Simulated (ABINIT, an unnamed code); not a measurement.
# CsH (Pm-3m): elastic constants by linear response

Wanted: the second derivatives of the energy of CsH (Pm-3m) by strain, field and displacement.

Program: ABINIT 10.8.3. Level of theory: DFT LDA, scalar-relativistic, plane waves, PseudoDojo norm-conserving pseudopotentials. Results are calculated unless marked as measured.

### 1. Set-up

Symmetry: Pm-3m, No. 221, cubic system. The conventional cell has a = 3.637 Å, b = 3.637 Å, c = 3.637 Å, α = 90.00°, β = 90.00°, γ = 90.00°. Nearest to Cs lie 8 H at 3.15 Å. Nearest to H lie 8 Cs at 3.15 Å. Farther neighbours are not listed.

### 2. Relaxing the cell and atoms

The harmonic expansion starts where the forces on the atoms vanish, and stress shifts the frequencies, so cell and atoms are relaxed with tight thresholds.

The starting cell comes from a relaxation made beforehand in the unnamed code (LDA, PseudoDojo NC).

Input file relax.abi:

```
# relaxation
ionmov 2
optcell 2
dilatmx 1.08
ntime 40
tolmxf 1.0d-05
tolvrs 1.0d-14
prtwf 0
prtden 0
chksymtnons 0

# basis, mesh and filling
ecut 31.0
ecutsm 0.5
ngkpt 6 6 6
nshiftk 1
shiftk 0.0 0.0 0.0
istwfk *1
occopt 1
nband 5
nstep 100
diemac 9.0
prtebands 0
prtgsr 0
useylm 1

# cell and atoms
acell 6.873381144 6.873381144 6.873381144
rprim 
    1.0 0.0 0.0
    0.0 1.0 0.0
    0.0 0.0 1.0
ntypat 2
znucl 55 1
natom 2
typat 1 2
xred 
    0.0 0.0 0.0
    0.5 0.5 0.5
pp_dirpath "./pseudo"
pseudos "Cs.upf, H.upf"
```

The run is started by

```sh
> OMP_NUM_THREADS=1 mpirun -n 2 abinit relax.abi > relax.log
```

Numbers of over 12 decimals in the logs are rounded to 6 here.

relax.abo, the main output file:

```text
[banners, grids, parts of the stress and lines that vanish by symmetry left out]
- input  file    -> relax.abi
- output file    -> relax.abo
- root for input  files -> relaxi
[...]
Symmetries : space group Pm -3 m (#221); Bravais cP (primitive cubic)
[...]
mpw =        3407          nfft =       64000          nkpt =          20
[...]
== DATASET  1 ==================================================================
[...]
cutoff_energies: {ecut:  31.0, pawecutdg:  -1.0, }
[...]
ETOT  1  -24.005970436834    -2.401E+01 2.878E-02 1.870E+02
 ETOT  2  -24.028898169451    -2.293E-02 1.897E-05 2.116E+00
 ETOT  3  -24.029416843875    -5.187E-04 5.549E-06 2.828E-01
 ETOT  4  -24.029437526792    -2.068E-05 8.754E-07 1.597E-04
 ETOT  5  -24.029437584584    -5.779E-08 1.262E-08 1.486E-05
[...]
At SCF step   12       vres2   =  9.69E-16 < tolvrs=  1.00E-14 =>converged.
[...]
sigma(1 1)=  3.16519575E-07  sigma(3 2)=  0.00000000E+00
  sigma(2 2)=  3.16519575E-07  sigma(3 1)=  0.00000000E+00
  sigma(3 3)=  3.16519575E-07  sigma(2 1)=  0.00000000E+00
[...]
convergence: {deltae: -5.400E-13, res2:  9.692E-16, residm:  5.765E-17, diffor: null, }
etotal    :  -2.40294376E+01
[...]
ETOT  1  -24.029437589834    -2.403E+01 2.564E-12 3.485E-06
[...]
At SCF step    7       vres2   =  9.01E-16 < tolvrs=  1.00E-14 =>converged.
[...]
sigma(1 1)=  2.98569742E-07  sigma(3 2)=  0.00000000E+00
  sigma(2 2)=  2.98569742E-07  sigma(3 1)=  0.00000000E+00
  sigma(3 3)=  2.98569742E-07  sigma(2 1)=  0.00000000E+00
[...]
convergence: {deltae: -1.705E-13, res2:  9.010E-16, residm:  1.200E-18, diffor: null, }
etotal    :  -2.40294376E+01
[...]
ETOT  1  -24.029437544585    -2.403E+01 8.088E-08 9.629E-04
[...]
ETOT  8  -24.029437613108    -2.771E-13 2.503E-17 7.898E-14
 ETOT  9  -24.029437613108    -2.771E-13 2.330E-18 3.295E-16
 At SCF step    9       vres2   =  3.29E-16 < tolvrs=  1.00E-14 =>converged.
[...]
sigma(1 1)=  1.13320919E-09  sigma(3 2)=  0.00000000E+00
  sigma(2 2)=  1.13320919E-09  sigma(3 1)=  0.00000000E+00
  sigma(3 3)=  1.13320919E-09  sigma(2 1)=  0.00000000E+00
[...]
convergence: {deltae: -2.771E-13, res2:  3.295E-16, residm:  2.330E-18, diffor: null, }
etotal    :  -2.40294376E+01
[...]
At Broyd/MD step   3, gradients are converged :
[...]
sigma(1 1)=  1.13320919E-09  sigma(3 2)=  0.00000000E+00
  sigma(2 2)=  1.13320919E-09  sigma(3 1)=  0.00000000E+00
  sigma(3 3)=  1.13320919E-09  sigma(2 1)=  0.00000000E+00
[...]
- sigma(1 1)=  3.33401654E-05  sigma(3 2)=  0.00000000E+00
- sigma(2 2)=  3.33401655E-05  sigma(3 1)=  0.00000000E+00
- sigma(3 3)=  3.33401654E-05  sigma(2 1)=  0.00000000E+00
[...]
fcart     -0.0000000000E+00 -0.0000000000E+00 -0.0000000000E+00
           strten      1.1332091892E-09  1.1332091910E-09  1.1332091892E-09
================================================================================

[key lines of the parts left out:]
pressure_GPa:  -3.3340E-05
Total energy (etotal) [Ha]= -2.40294376131084E+01
```

The job ended after 15 s (2 MPI ranks of Arm Neoverse V2, shared host).

Little changed from the start: no atom moved by 0.005 Å and no cell edge by 0.1 %.

This step gave:

```
volume per atom : 24.05 Å³
pressure        : -3.33e-5 GPa
```

### 3. Self-consistent run for the response

First-order wavefunctions inherit every error of the ground state, hence the very tight tolvrs. The mesh is shifted off Γ, since shifted meshes converge sums over the zone faster. ecutsm smooths the kinetic energy at the cutoff, which the strain response needs since the basis changes with the cell.

Input file gs.abi:

```
# ground state
tolvrs 1.0d-16
prtden 1
prtwf 1

# basis, mesh and filling
ecut 31.0
ecutsm 0.5
ngkpt 6 6 6
nshiftk 1
shiftk 0.5 0.5 0.5
istwfk *1
occopt 1
nband 5
nstep 100
diemac 9.0
prtebands 0
prtgsr 0
useylm 1

# cell and atoms
acell 6.872230803 6.872230803 6.872230803
rprim 
    1.0 0.0 0.0
    0.0 1.0 0.0
    0.0 0.0 1.0
ntypat 2
znucl 55 1
natom 2
typat 1 2
xred 
    0.0 0.0 0.0
    0.5 0.5 0.5
pp_dirpath "./pseudo"
pseudos "Cs.upf, H.upf"
```

The run is started by

```sh
> OMP_NUM_THREADS=1 mpirun -n 2 abinit gs.abi > gs.log
```

gs.abo, the main output file:

```text
[banners, grids, parts of the stress and lines that vanish by symmetry left out]
- input  file    -> gs.abi
- output file    -> gs.abo
- root for input  files -> gsi
[...]
Symmetries : space group Pm -3 m (#221); Bravais cP (primitive cubic)
[...]
mpw =        2689          nfft =       46656          nkpt =          10
[...]
== DATASET  1 ==================================================================
[...]
cutoff_energies: {ecut:  31.0, pawecutdg:  -1.0, }
[...]
ETOT  1  -24.002869222273    -2.400E+01 1.041E-02 1.391E+02
 ETOT  2  -24.028829896715    -2.596E-02 1.213E-05 1.836E+00
 ETOT  3  -24.029424499003    -5.946E-04 6.286E-06 1.976E-01
 ETOT  4  -24.029444059331    -1.956E-05 7.007E-07 1.126E-04
 ETOT  5  -24.029444115628    -5.630E-08 5.740E-09 7.927E-06
[...]
ETOT 14  -24.029444117807    -9.273E-13 4.025E-19 2.167E-16
 ETOT 15  -24.029444117807     3.055E-13 3.193E-20 5.792E-19
 At SCF step   15       vres2   =  5.79E-19 < tolvrs=  1.00E-16 =>converged.
[...]
sigma(1 1)= -2.30180205E-08  sigma(3 2)=  0.00000000E+00
  sigma(2 2)= -2.30180205E-08  sigma(3 1)=  0.00000000E+00
  sigma(3 3)= -2.30180205E-08  sigma(2 1)=  0.00000000E+00
[...]
convergence: {deltae:  3.055E-13, res2:  5.792E-19, residm:  3.193E-20, diffor: null, }
etotal    :  -2.40294441E+01
[...]
sigma(1 1)= -2.30180205E-08  sigma(3 2)=  0.00000000E+00
  sigma(2 2)= -2.30180205E-08  sigma(3 1)=  0.00000000E+00
  sigma(3 3)= -2.30180205E-08  sigma(2 1)=  0.00000000E+00
[...]
- sigma(1 1)= -6.77213545E-04  sigma(3 2)=  0.00000000E+00
- sigma(2 2)= -6.77213545E-04  sigma(3 1)=  0.00000000E+00
- sigma(3 3)= -6.77213545E-04  sigma(2 1)=  0.00000000E+00
[...]
fcart     -0.0000000000E+00 -0.0000000000E+00 -0.0000000000E+00
           strten     -2.3018020544E-08 -2.3018020540E-08 -2.3018020541E-08
================================================================================

[key lines of the parts left out:]
pressure_GPa:   6.7721E-04
```

The job ended after 4.3 s (2 MPI ranks; 8.4 s of CPU time).

Numbers from this step:

```yaml
pressure: 6.77e-4 GPa
```

The cell stands at 6.8e-4 GPa, close enough for phonons.

### 4. The gap at rest

Empty bands on the ground state's density check that the gap assumed so far is there in this cell.

Input file gap.abi:

```
# empty bands on the ground state's density
iscf -2
getden_filepath "gso_DEN"
tolwfr 1.0d-12
nbdbuf 2
prtwf 0

# basis, mesh and filling
ecut 31.0
ecutsm 0.5
ngkpt 6 6 6
nshiftk 1
shiftk 0.0 0.0 0.0
istwfk *1
occopt 1
nband 9
nstep 100
diemac 9.0
prtebands 0
prtgsr 0
useylm 1

# cell and atoms
acell 6.872230803 6.872230803 6.872230803
rprim 
    1.0 0.0 0.0
    0.0 1.0 0.0
    0.0 0.0 1.0
ntypat 2
znucl 55 1
natom 2
typat 1 2
xred 
    0.0 0.0 0.0
    0.5 0.5 0.5
pp_dirpath "./pseudo"
pseudos "Cs.upf, H.upf"
```

The run is started by

```sh
> OMP_NUM_THREADS=1 mpirun -n 2 abinit gap.abi > gap.log
```

gap.abo, the main output file:

```text
[banners, grids, parts of the stress and lines that vanish by symmetry left out]
- input  file    -> gap.abi
- output file    -> gap.abo
- root for input  files -> gapi
[...]
Symmetries : space group Pm -3 m (#221); Bravais cP (primitive cubic)
[...]
mpw =        2721          nfft =       46656          nkpt =          20
[...]
== DATASET  1 ==================================================================
[...]
cutoff_energies: {ecut:  31.0, pawecutdg:  -1.0, }
[...]
-outvars: echo values of variables after computation
            acell      6.8722308030E+00  6.8722308030E+00  6.8722308030E+00 Bohr
================================================================================
```

Wall time 6.5 s (2 MPI ranks); 13 s of CPU time.

Read from the output:

- gap on the k-mesh: 2.420 eV

In this cell the gap on the mesh is 2.4 eV, direct, so fixed occupations hold.

### 5. Zone-centre response

The derivative of the wavefunctions by k comes first, since the response to a field is built on it; then the field and the displacements that symmetry doesn't supply are solved at q = 0. Strain perturbations add the elastic tensor; with an inversion centre the piezoelectric one vanishes.

It reads the wavefunctions written in step 3.

Input file dfpt_gamma.abi:

```
ndtset 2

# common to the responses
getwfk_filepath "gso_WFK"
kptopt 2
nqpt 1
qpt 0.0 0.0 0.0
asr 0
chneut 0

# d/dk
rfelfd1 2
rfdir1 1 1 1
iscf1 -3
tolwfr1 1.0d-20

# displacements, field, strain
rfphon2 1
rfatpol2 1 2
rfdir2 1 1 1
rfelfd2 3
getddk2 1
rfstrs2 3
tolvrs2 1.0d-10
prtwf2 0

# basis, mesh and filling
ecut 31.0
ecutsm 0.5
ngkpt 6 6 6
nshiftk 1
shiftk 0.5 0.5 0.5
istwfk *1
occopt 1
nband 5
nstep 100
diemac 9.0
prtebands 0
prtgsr 0
useylm 1

# cell and atoms
acell 6.872230803 6.872230803 6.872230803
rprim 
    1.0 0.0 0.0
    0.0 1.0 0.0
    0.0 0.0 1.0
ntypat 2
znucl 55 1
natom 2
typat 1 2
xred 
    0.0 0.0 0.0
    0.5 0.5 0.5
pp_dirpath "./pseudo"
pseudos "Cs.upf, H.upf"
```

The run is started by

```sh
> OMP_NUM_THREADS=1 mpirun -n 2 abinit dfpt_gamma.abi > dfpt_gamma.log
```

dfpt_gamma.abo, the main output file:

```text
[banners, grids, parts of the stress and lines that vanish by symmetry left out]
- input  file    -> dfpt_gamma.abi
- output file    -> dfpt_gamma.abo
- root for input  files -> dfpt_gammai
[...]
DATASET    1 : space group Pm -3 m (#221); Bravais cP (primitive cubic)
[...]
nfft =       46656          nkpt =         108
[...]
DATASET    2 : space group Pm -3 m (#221); Bravais cP (primitive cubic)
[...]
nfft =       46656          nkpt =         108
[...]
== DATASET  1 ==================================================================
[...]
cutoff_energies: {ecut:  31.0, pawecutdg:  -1.0, }
[...]
-  1.00000   1.00000  180309                  znucl, zion, pspdat
[...]
Perturbation : derivative vs k along direction   1
[...]
-ETOT  1  -9.503589     -9.504E+00 1.620E-02 0.000E+00
 ETOT  2  -9.509146     -5.557E-03 5.718E-04 0.000E+00
 ETOT  3  -9.509273     -1.270E-04 1.423E-05 0.000E+00
 ETOT  4  -9.509278     -4.625E-06 8.430E-07 0.000E+00
 ETOT  5  -9.509278     -2.271E-07 6.800E-08 0.000E+00
[...]
At SCF step   17   max residual=  9.97E-21 < tolwfr=  1.00E-20 =>converged.
[...]
Perturbation : derivative vs k along direction   2
[...]
-ETOT  1  -9.503703     -9.504E+00 1.620E-02 0.000E+00
[...]
At SCF step   17   max residual=  9.97E-21 < tolwfr=  1.00E-20 =>converged.
[...]
Perturbation : derivative vs k along direction   3
[...]
-ETOT  1  -9.503589     -9.504E+00 1.620E-02 0.000E+00
[...]
At SCF step   17   max residual=  9.97E-21 < tolwfr=  1.00E-20 =>converged.
[...]
1        1       1.3270494154   -0.0000000000
     1        2       0.0000000000    0.0000000000
     1        3       0.0000000000    0.0000000000
     2        1       0.0000000000    0.0000000000
     2        2       1.3270494154    0.0000000000
     2        3       0.0000000000    0.0000000000
     3        1       0.0000000000    0.0000000000
     3        2       0.0000000000    0.0000000000
     3        3       1.3270494154   -0.0000000000
[...]
== DATASET  2 ==================================================================
[...]
cutoff_energies: {ecut:  31.0, pawecutdg:  -1.0, }
[...]
Perturbation : displacement of atom   1   along direction   1
[...]
-ETOT  1  0.503099     -4.340E+02 2.214E+00 4.123E+01
[...]
At SCF step   10       vres2   =  1.72E-11 < tolvrs=  1.00E-10 =>converged.
[...]
Perturbation : displacement of atom   2   along direction   1
[...]
-ETOT  1  0.468064     -4.377E+01 4.014E-02 5.218E+02
[...]
At SCF step    9       vres2   =  5.57E-11 < tolvrs=  1.00E-10 =>converged.
[...]
Perturbation : homogeneous electric field along direction   1
[...]
-ETOT  1  -65.445335266839     -6.545E+01 5.407E-01 7.728E+03
[...]
At SCF step   11       vres2   =  1.04E-11 < tolvrs=  1.00E-10 =>converged.
[...]
-ETOT  1   4.097350     -1.778E+01 4.787E-01 1.281E+04
[...]
At SCF step   12       vres2   =  5.32E-12 < tolvrs=  1.00E-10 =>converged.
[...]
-ETOT  1   4.097614     -1.778E+01 4.787E-01 1.281E+04
[...]
-ETOT  1   4.097350     -1.778E+01 4.787E-01 1.281E+04
[...]
-ETOT  1  0.439568     -7.661E+00 3.976E-01 7.020E+02
[...]
-ETOT  1  0.439794     -7.660E+00 3.976E-01 7.022E+02
[...]
At SCF step   10       vres2   =  9.82E-13 < tolvrs=  1.00E-10 =>converged.
[...]
-ETOT  1  0.439568     -7.661E+00 3.976E-01 7.020E+02
[...]
ETOT  9  0.113929     -2.456E-11 2.371E-12 1.813E-10
 ETOT 10  0.113929     -1.799E-12 2.905E-13 9.445E-13
 At SCF step   10       vres2   =  9.45E-13 < tolvrs=  1.00E-10 =>converged.
[...]
Dielectric tensor, in cartesian coordinates,
[...]
1    4   1    4         4.2008165561        -0.0000000000
   1    4   2    4        -0.0000000000        -0.0000000000
   1    4   3    4        -0.0000000000        -0.0000000000
   2    4   1    4        -0.0000000000        -0.0000000000
   2    4   2    4         4.2008165561        -0.0000000000
   2    4   3    4        -0.0000000000        -0.0000000000
   3    4   1    4        -0.0000000000        -0.0000000000
   3    4   2    4        -0.0000000000        -0.0000000000
   3    4   3    4         4.2008165561        -0.0000000000
  Effective charges, in cartesian coordinates,
[...]
1    1   1    4         1.1615707867         0.0000000000
   2    1   1    4         0.0000000000         0.0000000000
   3    1   1    4         0.0000000000         0.0000000000
   1    2   1    4        -1.1616121332         0.0000000000
   2    2   1    4         0.0000000000         0.0000000000
[...]
Effective charges, in cartesian coordinates,
[...]
Rigid-atom elastic tensor , in cartesian coordinates,
[...]
Rigid-atom proper piezoelectric tensor, in cartesian coordinates,
[...]
2    4   2    6         0.0000000000         0.0000000000
   2    4   3    6         0.0000000000         0.0000000000
   3    4   1    5         0.0000000000         0.0000000000
   3    4   2    5         0.0000000000         0.0000000000
   3    4   3    5         0.0000000000         0.0000000000
   3    4   1    6         0.0000000000         0.0000000000
   3    4   2    6         0.0000000000         0.0000000000
   3    4   3    6         0.0000000000         0.0000000000
  Phonon wavevector (reduced coordinates) :  0.00000  0.00000  0.00000
 Phonon energies in Hartree :
[...]
Phonon frequencies in cm-1    :
-  6.986989E-02  6.987052E-02  6.987240E-02  4.174332E+02  4.174332E+02
-  4.174332E+02
  Phonon at Gamma, with non-analyticity in the
[...]
Phonon energies in Hartree :
[...]
Phonon frequencies in cm-1    :
-  6.986989E-02  6.987052E-02  6.987865E-02  4.174332E+02  4.174332E+02
-  7.090622E+02
  Phonon at Gamma, with non-analyticity in the
[...]
Phonon energies in Hartree :
[...]
Phonon frequencies in cm-1    :
-  6.986989E-02  6.987240E-02  6.987677E-02  4.174332E+02  4.174332E+02
-  7.090622E+02
  Phonon at Gamma, with non-analyticity in the
[...]
Phonon energies in Hartree :
[...]
Phonon frequencies in cm-1    :
-  6.987052E-02  6.987240E-02  6.987614E-02  4.174332E+02  4.174332E+02
-  7.090622E+02
[...]
fcart2     0.0000000000E+00  0.0000000000E+00  0.0000000000E+00
           strten2     0.0000000000E+00  0.0000000000E+00  0.0000000000E+00
================================================================================
```

Elapsed: 2.8 min, on 2 MPI ranks; 5 min of CPU time.

Numbers from this step:

* miss of the charge sum rule: 4.13e-5 e
* largest acoustic frequency at the zone centre before the sum rule: 0.07 cm⁻¹
* highest optical zone-centre mode (no LO-TO term): 417.4 cm⁻¹
* lowest optical zone-centre mode: 417.4 cm⁻¹
* mean high-frequency dielectric constant: 4.201
* largest Born charge in size (third of the trace): 1.162 e

Born charge (rows field, columns displacement), before the sum rule (e), principal values of the symmetric part by kind of site:

```csv
atom,atoms with these values,low,middle,high,mean
Cs1,1,1.16,1.16,1.16,1.16
H2,1,-1.16,-1.16,-1.16,-1.16
```

In full for Cs1:

```
1.16 0.00 0.00
0.00 1.16 0.00
0.00 0.00 1.16
```

High-frequency dielectric tensor:

```
4.20 0.00 0.00
0.00 4.20 0.00
0.00 0.00 4.20
```

The acoustic modes at Γ come out as far as 0.1 cm⁻¹ from zero, where they should vanish, a small numerical error; the Born charges miss their sum rule by 4.1e-5 e, which is good.

[end of part 1 of 3]

[Host names and launcher messages were left out of these logs when they were recorded.]

[Logs are printed without paths, hosts, clocks, repeated set-up lines and the standing remarks that a program may print on its own settings, such as how far it seeks lower states.]

[Hosts, paths, dates, database ids (printed as entryN), source tags and the programs' standing remarks are cut or masked in the printed files.]
